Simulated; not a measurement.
# MgSc2S4 (Fd-3m):Sc_Mg, thermodynamic levels from a 56-atom cell

Aim: at which Fermi levels does Sc_Mg in MgSc2S4 (Fd-3m) change its charge? The model is a cell of 56 host atoms with 1 Mg taken out and 1 Sc put in.

Method: place-levels on PBEsol runs: charge-transition levels and formation energies with image-charge correction and potential alignment at the atomic sites.

Report form: the programs' logs are mostly left out.

### Step 1. The starting structure

The cell holds 56 atoms: 7 Mg, 17 Sc and 32 S. Cell: a = 10.581 Å, b = 10.581 Å, c = 10.581 Å, α = 90.0°, β = 90.0°, γ = 90.0°. It derives from MgSc2S4 (space group Fd-3m). Nearest the centre at fractional (0.250, 0.750, 0.750): Sc6 at 0.00 Å, S26 at 2.44 Å, S42 at 2.44 Å, S38 at 2.44 Å, S54 at 2.44 Å, Sc24 at 4.39 Å, Sc13 at 4.39 Å, Sc12 at 4.39 Å.

Screening for the image-charge correction: ε∞ = 6.61, ε0 = 15.67, from a response run on this crystal (DFPT, PBEsol) at that run's own cell.

The cell's shortest repeat is 10.6 Å.

### Step 2. What was run first

Levels follow from differences of total energies between charge states, each relaxed by itself.

Each atom starts 0.05 Å or so off its site in a random direction: a symmetric start keeps its symmetry, and would miss off-centre moves and Jahn–Teller distortions. Forces are taken at one point at (¼, ¼, ¼). The cell holds 1 electron fewer than the neutral one, with a uniform background that keeps it neutral on the whole.

The sampling was tested on the host first: at the k-points planned (1x1x1 shifted 0.25 0.25 0.25) its energy lies 0.000 eV an atom from the dense-mesh value, under the bound of 0.02 eV set for this test; that bounds the host's error, not the defect's.

One of the inputs; charge, spin and start change from state to state.

qp1.relax/input.yaml

```yaml
crystal:
  lattice:
    - [10.58071308, 0.0, 0.0]
    - [0.0, 10.58071308, 0.0]
    - [0.0, 0.0, 10.58071308]
  atoms:
    - { symbol: Mg, position: [0.0, 0.0, 0.0] }
    - { symbol: Mg, position: [0.0, 0.5, 0.5] }
[... 3 atom lines left out ...]
    - { symbol: Sc, position: [0.25, 0.75, 0.75] }
[... 2 atom lines left out ...]
    - { symbol: Sc, position: [0.125, 0.125, 0.625] }
    - { symbol: Sc, position: [0.125, 0.625, 0.125] }
[... 1 atom line left out ...]
    - { symbol: Sc, position: [0.625, 0.625, 0.625] }
    - { symbol: Sc, position: [0.375, 0.375, 0.625] }
    - { symbol: Sc, position: [0.375, 0.875, 0.125] }
[... 1 atom line left out ...]
    - { symbol: Sc, position: [0.875, 0.875, 0.625] }
    - { symbol: Sc, position: [0.375, 0.125, 0.875] }
    - { symbol: Sc, position: [0.375, 0.625, 0.375] }
[... 1 atom line left out ...]
    - { symbol: Sc, position: [0.875, 0.625, 0.875] }
    - { symbol: Sc, position: [0.125, 0.375, 0.875] }
    - { symbol: Sc, position: [0.125, 0.875, 0.375] }
[... 1 atom line left out ...]
    - { symbol: Sc, position: [0.625, 0.875, 0.875] }
[... 1 atom line left out ...]
    - { symbol: S, position: [0.38308278, 0.61691722, 0.61691722] }
[... 11 atom lines left out ...]
    - { symbol: S, position: [0.11691722, 0.61691722, 0.88308278] }
[... 3 atom lines left out ...]
    - { symbol: S, position: [0.38308278, 0.88308278, 0.88308278] }
[... 2 atom lines left out ...]
    - { symbol: S, position: [0.13308278, 0.36691722, 0.63308278] }
[... 4 atom lines left out ...]
    - { symbol: S, position: [0.13308278, 0.63308278, 0.36691722] }
[... 1 atom line left out ...]
    - { symbol: S, position: [0.63308278, 0.63308278, 0.86691722] }
[... 1 atom line left out ...]
    - { symbol: S, position: [0.11691722, 0.88308278, 0.61691722] }
[... 1 atom line left out ...]
    - { symbol: S, position: [0.61691722, 0.88308278, 0.11691722] }
  host:
    repeats: [1, 1, 1]
    atoms:
      - { symbol: Mg, position: [0.0, 0.0, 0.0] }
      - { symbol: Mg, position: [0.0, 0.5, 0.5] }
      # ... 54 more atoms of the perfect host
total_charge: 1
basis:
  ecutwfc: 420
  xc_grid: 2
hamiltonian:
  xc: pbesol
kpoints:
  mp_grid: { grid: [1, 1, 1], shift: [0.25, 0.25, 0.25] }
scf:
  occupations: { method: fixed }
  max_iter: 60
output:
  forces: true
  charged_corrections:
    epsilon: 6.61
    static_epsilon: 15.67
    defect_position: [0.25, 0.75, 0.75]
relax:
  f_tol: 0.02
  max_steps: 80
  random_displacement: { amplitude: 0.05, seed: 1593 }
checkpoint:
  write: "../qp1.relax.run"
  compress: false
  write_wavefunctions: true
  write_every: 100000
```

The run is started by

```console
> dft run input.yaml --threads 4 --pin off --max-ram 7536MiB --backend cpu --events-out ev --progress --plain --runs-dir out
```

Defect states can disperse in a cell of this size, so the energy is taken again at a 2×2×2 shifted mesh, on the relaxed structure.

The run of this state that the levels use, under PBEsol:

qp1.point/input.yaml

```yaml
crystal:
  checkpoint: "../qp1.relax.run"
  host: checkpoint
total_charge: 1
basis:
  ecutwfc: 420
  xc_grid: 2
hamiltonian:
  xc: pbesol
kpoints:
  mp_grid: { grid: [2, 2, 2], shift: [0.5, 0.5, 0.5] }
scf:
  occupations: { method: fermi_dirac, width: 0.01 }
  max_iter: 60
output:
  forces: true
  eigenvalues: true
  charged_corrections:
    epsilon: 6.61
    static_epsilon: 15.67
    defect_position: [0.25, 0.75, 0.75]
  eigenstates: { localisation: true }
  populations: true
  band_densities: [{ bands: [v1, v1] }, { bands: [c1, c1] }]
  write_density: true
  write_potential: true
  volumetric_format: npy
checkpoint:
  read: "../qp1.relax.run"
  write: "../qp1.point.run"
  compress: false
  write_wavefunctions: false
  write_every: 100000
```

Relaxations under PBEsol at one point at (¼, ¼, ¼); times on 4 threads of Arm Neoverse V2, shared host:

```
charge  moment (μB)  occupations    outcome  steps  largest displacement against the far atoms (Å)     time
     0            1        fixed  converged      5                                            0.05  2.2 min
    +1            0        fixed  converged      5                                            0.04     58 s
```

Single points under PBEsol at a 2×2×2 shifted mesh; times on 4 threads of Arm Neoverse V2, shared host:

```
charge  moment (μB)  occupations    outcome     time
     0            1  fermi-dirac  converged  3.4 min
    +1            0  fermi-dirac  converged     87 s
```

Distances (Å) from Sc6 to the nearest atoms after relaxation with PBEsol:

```
charge  moment (μB)      1.      2.      3.      4.      5.      6.
     0            1  S 2.43  S 2.43  S 2.43  S 2.43  S 4.37  S 4.37
    +1            0  S 2.43  S 2.43  S 2.43  S 2.43  S 4.39  S 4.39
```

### Step 3. Levels against the band edges, PBEsol

A charged cell interacts with its images and the background, and its potential has another zero than the host's. place-levels removes the first by a point-charge model, screened by the static dielectric constant since the ions have relaxed around the charge, and the second by comparing potentials at atoms far from the defect.

The host is a run of the defect-free crystal in the same cutoffs, grids and k-points, so that basis and sampling errors cancel in part in the differences. Its band edges come from a run of the primitive cell that searches the zone for them. Chemical potentials are energies per atom of Mg (hcp) and Sc (hcp), run with the same functional and cutoff.

levels.point.yaml

```yaml
host:
  run: host.point.run
  levels_from: { run: edges.point.run }
states: [q0_M1.point.run, qp1.point.run]
geometry_from:
  q0_M1.point.run: q0_M1.relax.run
  qp1.point.run: qp1.relax.run
  host.point.run: host.relax.run
chemical_potentials:
  Mg:
    energy: -1912.053531
    dataset: "<sha256 of the dataset>"
  Sc:
    energy: -2111.368618
    dataset: <sha256 of the dataset>
epsilon: 6.61
static_epsilon: 15.67
vertical:
  - { from: qp1.point.run, to: qp1.point_neutral.run }
```

The run is started by

```console
> dft place-levels levels.point.yaml -- --threads 4 --pin off --max-ram 7536MiB
```

Run time: 0.2 s. Hardware: 4 threads of Arm Neoverse V2, shared host.

Under PBEsol the gap is 1.46 eV, (+1/0) 1.47 (outside the gap) (with band filling) eV.

Levels between the charges placed, in eV above the valence top:

```
        gap (eV)  (+1/0)
PBEsol      1.46    1.47
```

Corrections by state:

```
charge  moment (μB)  image terms and alignment (eV)  band filling (eV)  ε used  over the lowest of its charge, as the program ranks them, band filling apart (eV)
    +1          0.0                           0.216                  -   15.67                                                                              0.000
     0          1.0                           0.000             -0.266       -                                                                              0.000
```

The charged structures listed were also run neutral, and place-levels reads from each pair, by the potential or the spins, how wide the charge is by which they differ; that can be the carrier of either run.

```
charge  rms radius (Å)  spread where it is widest against the cell (Å)  wide from (Å)  reading
    +1             7.4                                            4.26           1.83     wide
```

The neutral runs of these pairs need not share the spin of the lowest neutral state, and very wide values only mean spread over the cell.

From the program's caveats on the states, each cut to its opening words:

- charge +1: it parts from the run at its places by a charge that spreads by about 4.3 Å along one vector (1.8 Å or more is wide), by its potential at epsilon 6.61, taken [...]
- charge 0 (1 μB): a band-filling correction moves a carrier to the host's band edge, which changes its energy by -0.266 eV

Formation energies (eV), elemental references (Δμ(Mg) = 0.00 eV, Δμ(Sc) = 0.00 eV):

```
charge  Fermi level at the valence top  at the conduction bottom
    +1                           -1.97                     -0.50
     0                           -0.50                     -0.50
```

### Step 4. The same at the relaxations' own k-points

The relaxations' own energies give the levels at their sampling, for comparison.

levels.relax_mesh.yaml

```yaml
host:
  run: host.relax.run
  levels_from: { run: edges.relax.run }
states: [q0_M1.relax.run, qp1.relax.run]
chemical_potentials:
  Mg:
    energy: -1912.053531
    dataset: "<sha256 of the dataset>"
  Sc:
    energy: -2111.368618
    dataset: <sha256 of the dataset>
```

The run is started by

```console
> dft place-levels levels.relax_mesh.yaml -- --threads 4 --pin off --max-ram 7536MiB
```

The job ended after 0.09 s (4 threads).

Levels between neighbouring charges, in eV above the valence top:

```
                        gap (eV)  (+1/0)
one point at (¼, ¼, ¼)      1.46    1.47
  a 2×2×2 shifted mesh      1.46    1.47
```

Going from one point at (¼, ¼, ¼) to a 2×2×2 shifted mesh moves formation energies against the elements by up to 0.00 eV; band-filling terms, which differ between samplings, are in these energies.

### Step 5. Placing the levels, LDA

LDA on the same structure is run to see how far the result rests on the functional, though not on the errors that semilocal functionals share; the sampling changes too, to one point at (¼, ¼, ¼), so differences hold both changes.

qp1.lda/input.yaml, as its differences from qp1.point/input.yaml of step 2:

```diff
@@ -8,5 +8,5 @@
 hamiltonian:
-  xc: pbesol
+  xc: lda
 kpoints:
-  mp_grid: { grid: [2, 2, 2], shift: [0.5, 0.5, 0.5] }
+  mp_grid: { grid: [1, 1, 1], shift: [0.25, 0.25, 0.25] }
 scf:
@@ -28,4 +28,3 @@
 checkpoint:
-  read: "../qp1.relax.run"
-  write: "../qp1.point.run"
+  write: "../qp1.lda.run"
   compress: false
```

Elapsed: 23 s, on 4 threads; peak memory 2 GiB; 89 s of CPU time.

levels.lda.yaml

```yaml
host:
  run: host.lda.run
  levels_from: { run: edges.lda.run }
states: [q0_M1.lda.run, qp1.lda.run]
geometry_from:
  q0_M1.lda.run: q0_M1.relax.run
  qp1.lda.run: qp1.relax.run
  host.lda.run: host.relax.run
chemical_potentials:
  Mg:
    energy: -1901.605549
    dataset: "<sha256 of the dataset>"
  Sc:
    energy: -2089.014306
    dataset: <sha256 of the dataset>
```

The run is started by

```console
> dft place-levels levels.lda.yaml -- --threads 4 --pin off --max-ram 7536MiB
```

It took 0.14 s on 4 threads.

Under LDA the gap is 1.36 eV, (+1/0) 1.37 (outside the gap) (with band filling) eV.

### Step 6. A changed set-up

In this try the input is made faulty on purpose, to show what that does.

A choice is tested by changing it alone.

levels.try0.yaml is levels.point.yaml with these lines changed:

```diff
-epsilon: 6.61
-static_epsilon: 15.67
+epsilon: 1.0001
+static_epsilon: 1.0001
```

The run is started by

```console
> dft place-levels levels.try0.yaml -- --threads 4 --pin off --max-ram 7536MiB
```

Run time: 0.19 s. Hardware: 4 threads of Arm Neoverse V2, shared host.

The change: no screening of the image charge.

Levels in eV above the valence top; the changed ones are not the defect's:

```
           gap (eV)  (+1/0)
  changed      1.46    0.64
as set up      1.46    1.47
```

The largest shift is 0.83 eV, band-filling terms included.

### Step 7. Side by side

Levels between neighbouring charges, in eV above each run's own valence top:

```
                                     gap (eV)  (+1/0)  CPU time a state at this stage (restarts are quicker than cold starts)
         PBEsol, 2×2×2 shifted mesh      1.46    1.47                                                                 9.2 min
LDA on PBEsol structures, (¼, ¼, ¼)      1.36    1.37                                                                 2.8 min
```

### Step 8. Summary of results

* gap of the host: 1.46 eV (PBEsol)
* level (plus 1/0): 1.47 eV above the valence top, past the conduction bottom (1.74 eV above the valence top without the band-filling term)
* lowest of the charges placed, just above the valence top (0.02 eV): +1
* lowest of the charges placed, just below the conduction bottom (0.02 eV): +1
* lowest formation energy at mid-gap of the charges run, elemental references: -1.24 eV

**Reading.** Of the charges placed (0 and +1), +1 is the lowest from 0.02 eV above the valence top to 0.02 eV below the conduction bottom, a gap of 1.46 eV. Charges above +1 and below 0 were not placed, so these runs say nothing of levels that involve them. States placed: +1 at 0 μB; 0 at 1 μB. Other spin states or structures, where not listed, weren't placed. The program finds carriers beyond a band edge of the host and adds a band-filling term at charge 0 (-0.27 eV); steps to such a charge show no bound level, and a defect level inside a band would be read the same way. The lowest formation energy (elemental references) is negative across the gap, so the defect would form by itself: these chemical potentials lie beyond what competing compounds allow, or the host is unstable against it. Going from one point at (¼, ¼, ¼) to a 2×2×2 shifted mesh moves formation energies against the elements by up to 0.00 eV; band-filling terms, which differ between samplings, are in these energies. What this leaves open: PBEsol makes the gap too small and tends to spread out bound carriers.

[Logs are printed without paths, hosts, clocks, repeated set-up lines and the standing remarks that a program may print on its own settings, such as how far it seeks lower states.]

[Hosts, paths, dates, database ids (printed as entryN), source tags and the programs' standing remarks are cut or masked in the printed files.]

[Where a table of states has a column of steps, it counts the stored structures, which are thinned; the runs took as many ionic steps or more.]

[A defect's name tells the site on which it was built; relaxed atoms can leave that site.]

[For some hosts the program warned that the k-mesh of the response run may be too coarse for force constants and the static dielectric constant; such warnings are not shown here.]
